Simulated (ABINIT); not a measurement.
# A GW run on LuBi2O4Cl (P4/mmm) in ABINIT, with inputs changed

A base run on LuBi2O4Cl (P4/mmm), then changed inputs.

Calculated with ABINIT 10.8.3; PBEsol and many-body steps on it, plane waves.

Report form: the programs' logs are mostly left out.

**1. The structure**

It takes space group P4/mmm (No. 123, tetragonal). Conventional cell: a = 3.823 Å, b = 3.823 Å, c = 8.856 Å, α = 90.00°, β = 90.00°, γ = 90.00°. Nearest to Lu lie 8 O at 2.34 Å. Bi has 4 O at 2.23 Å nearest. Nearest to Cl lie 8 Bi at 3.33 Å. Nearest to O lie 2 Bi at 2.23 Å and 2 Lu at 2.34 Å. Farther neighbours and most contacts between anions are not listed.

Coordinates:

```cif
data_structure
_symmetry_space_group_name_H-M 'P4/mmm'
_symmetry_Int_Tables_number 123
_cell_length_a 3.8232
_cell_length_b 3.8232
_cell_length_c 8.8560
_cell_angle_alpha 90.000
_cell_angle_beta 90.000
_cell_angle_gamma 90.000
_cell_volume 129.45
loop_
_atom_site_label
_atom_site_type_symbol
_atom_site_symmetry_multiplicity
_atom_site_Wyckoff_symbol
_atom_site_fract_x
_atom_site_fract_y
_atom_site_fract_z
_atom_site_occupancy
Lu1 Lu 1 a 0.00000 0.00000 0.00000 1
Bi1 Bi 2 h 0.50000 0.50000 0.71930 1
Cl1 Cl 1 b 0.00000 0.00000 0.50000 1
O1 O 4 i 0.50000 0.00000 0.84800 1
```

The cell and positions come from the Crystallography Open Database and are kept as given unless a step says otherwise. Spin-orbit coupling is left out unless a step names it.

**2. Screening, 4×4×2 mesh, 113 bands, screening to 98 eV**

This step: ABINIT 10.8.3; RPA screening on PBEsol, plane waves, norm-conserving pseudopotentials.

The RPA dielectric matrix is built and inverted for each q.

Input file run.abi:

```
acell 3*1.0 Angstrom
rprim 
  3.823200000000 0.000000000000 0.000000000000
  0.000000000000 3.823200000000 0.000000000000
  0.000000000000 0.000000000000 8.856000000000
ntypat 4
znucl 71 83 17 8
natom 8
typat 1 2 2 3 4 4 4 4
xred 
  0.000000000000 0.000000000000 0.000000000000
  0.500000000000 0.500000000000 0.719300000000
  0.500000000000 0.500000000000 0.280700000000
  0.000000000000 0.000000000000 0.500000000000
  0.500000000000 0.000000000000 0.848000000000
  0.000000000000 0.500000000000 0.848000000000
  0.500000000000 0.000000000000 0.152000000000
  0.000000000000 0.500000000000 0.152000000000
pp_dirpath "pseudos"
pseudos "Lu.upf, Bi.upf, Cl.upf, O.upf"
ecut 46
ngkpt 4 4 2
nshiftk 1
shiftk 0 0 0
kptopt 1
chksymbreak 0
istwfk *1
occopt 1
irdwfk 1
optdriver 3
nband 113
ecuteps 3.6
inclvkb 2
awtr 1
symchi 1
indata_prefix "in"
outdata_prefix "out"
tmpdata_prefix "tmp"
```

Command:

```bash
OMP_NUM_THREADS=1 mpirun -n 8 abinit run.abi > log
```

The job ended after 5.2 min (8 MPI ranks of Arm Neoverse N1, shared host; peak memory 7.9 GiB).

This step gave:

- ε∞ with local fields, on this mesh, along the program's q direction: 5.921
- the same without local fields: 6.658
- plasma frequency: 30.27 eV
- plane waves in the screening matrix: 267

Local fields lower ε∞ by 11 %. On a Γ-centred mesh this coarse the value itself is usually too large, while a short band sum pulls it down.

**3. Base**

The self-energy is evaluated for the states that the input lists, and the levels follow from it, in one-shot runs by the linearised quasiparticle equation.

This step: G0W0 on PBEsol, plane waves, norm-conserving pseudopotentials.

Changes to run.abi since step 2:

```diff
@@ -29,8 +29,17 @@
 irdwfk 1
-optdriver 3
+optdriver 4
 nband 113
+gwcalctyp 0
+ecutsigx 46
+symsigma 1
+nkptgw 2
+kptgw 
+  0.5000000000 0.5000000000 0.0000000000
+  0.0000000000 0.0000000000 0.0000000000
+bdgw 
+  42 45
+  41 45
 ecuteps 3.6
-inclvkb 2
-awtr 1
-symchi 1
+irdscr 1
+ppmodel 1
 indata_prefix "in"
```

Run time: 28 s. Hardware: 8 MPI ranks; peak memory 4 GiB.

This step gave:

- G0W0 gap on the points computed: 0.9560 eV
- starting gap on the mesh: 1.089 eV
- k of the valence top: 0.5, 0.5, 0
- k of the conduction bottom: 0, 0, 0
- Z at the valence top: 0.778
- Z at the conduction bottom: 0.843
- least direct G0W0 gap on the computed points: 1.641 eV

The gap on the mesh goes from 1.09 eV to 0.96 eV, a correction of −0.13 eV.

**4. Unknown plasmon-pole model**

Changes to run.abi since step 3:

```diff
@@ -43,3 +43,3 @@
 irdscr 1
-ppmodel 1
+ppmodel 7
 indata_prefix "in"
```

Wall time 10 s (8 MPI ranks); peak memory 1.5 GiB.

The run stopped with an error after 10 s.

The program's words: Wrong ppm%model: 7

The fault put into this input: unknown plasmon-pole model.

**5. The runs together**

Times are wall times on 8 MPI ranks of Arm Neoverse N1, shared host, good to a factor of about two. A run's time includes the screening step that it read.

```
 run   mesh  bands  screening cutoff (eV)  DFT gap (eV)  gap on the mesh (eV)  direct (eV)  ε∞ used     time
base  4×4×2    113                     98         1.089                 0.956        1.641     5.92  5.6 min
```

**6. Outcome**

- base: 0.956 eV
- known limits: not at the basis limit; exchange with frozen shells missing; no spin-orbit coupling; coarse k mesh

What this shows: Bands and cutoff are finite, so the gap is not at the basis limit. The miss can reach some tenths of an eV and take either sign; the mesh is an error of its own. In the G0W0 run levels were corrected at 2 k points alone, so a gap called «on the mesh» is the least over those, and an edge elsewhere would be missed. The 4×4×2 mesh is coarse for this cell, which bears on the long-range parts of exchange and screening. Where an edge is built on 6p states of lead, bismuth or thallium, scalar-relativistic gaps usually stand too wide, by a few tenths to over one eV. The norm-conserving file of at least one element keeps a d shell over frozen s and p shells of the same row. Exchange with those shells is missing from the self-energy, an error of 0.3 to 0.9 eV in cases checked, whose sign depends on which edge lies on those atoms. The many-body steps are scalar-relativistic: spin-orbit coupling is not in them.

[Paths, hosts, dates, memory and timing lines, banners, echoed tables and standing remarks are left out of the program output.]

[Logs are printed without paths, hosts, clocks, repeated set-up lines and the standing remarks that a program may print on its own settings, such as how far it seeks lower states.]

[Runs of the session that timed out or met a known fault of the program may be left out.]

[Hosts, paths, dates, database ids (printed as entryN), source tags and the programs' standing remarks are cut or masked in the printed files.]

[G0W0 gaps are taken among the corrected bands and points alone; a level outside them can change the order at an edge.]

[Where the unnamed code stands beside ABINIT at settings called matched, ABINIT's density can come from a denser mesh and the files from another edition; pairs whose starting gaps differed by over 0.03 eV were left out, so agreement reads better than it is.]
